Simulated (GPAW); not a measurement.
Planning a run of GPAW 26.7.0 on GaN (P6_3mc). The input:

```python
import json
import numpy as np
from gpaw.mpi import world
from gpaw.response.g0w0 import G0W0

gw = G0W0('full.gpw',
    filename='gw',
    kpts=[0],
    bands=(6, 10),
    ecut=80,
    nbands=73,
    integrate_gamma='WS',
    frequencies={'type': 'nonlinear', 'domega0': 0.025, 'omega2': 5.0},
    eta=0.3,
    nblocksmax=True)
gw.calculate()
res = {mode: {k: v for k, v in r.items() if k != 'sigma_eskwn'}
       for mode, r in gw.all_results.items()}

if world.rank == 0:
    with open('result.json', 'w') as f:
        json.dump(res, f, default=lambda x: x.tolist())
```

The database entry behind the starting cell differs from later determinations by our own check (about 0.3 % short, ideal inner coordinate), so it need not match the best structure at ambient conditions.

```sh
mpirun -n 4 gpaw python run.py
```

The stored states that it reads are on a 3×3×4 mesh. It takes space group P6_3mc (No. 186, hexagonal). Conventional cell: a = 3.180 Å, b = 3.180 Å, c = 5.166 Å, α = 90.00°, β = 90.00°, γ = 120.00°. Nearest to Ga lie 4 N at 1.94 to 1.95 Å. Nearest to N lie 4 Ga at 1.94 to 1.95 Å. Farther neighbours and most contacts between anions are not listed.

Q: How long will it take on 4 MPI ranks of Arm Neoverse V1, shared host, and how much memory?

It took 28 s; on shared hardware allow 14 s to 56 s. Peak host memory was 1.1 GiB.

The screening grows as filled bands × empty bands × pairs of k points, times the square of the screening basis for the matrix.

[Paths, hosts, dates, memory and timing lines, banners, echoed tables and standing remarks are left out of the program output.]

[Logs are printed without paths, hosts, clocks, repeated set-up lines and the standing remarks that a program may print on its own settings, such as how far it seeks lower states.]

[Runs of the session that timed out or met a known fault of the program may be left out.]

[Hosts, paths, dates, database ids (printed as entryN), source tags and the programs' standing remarks are cut or masked in the printed files.]
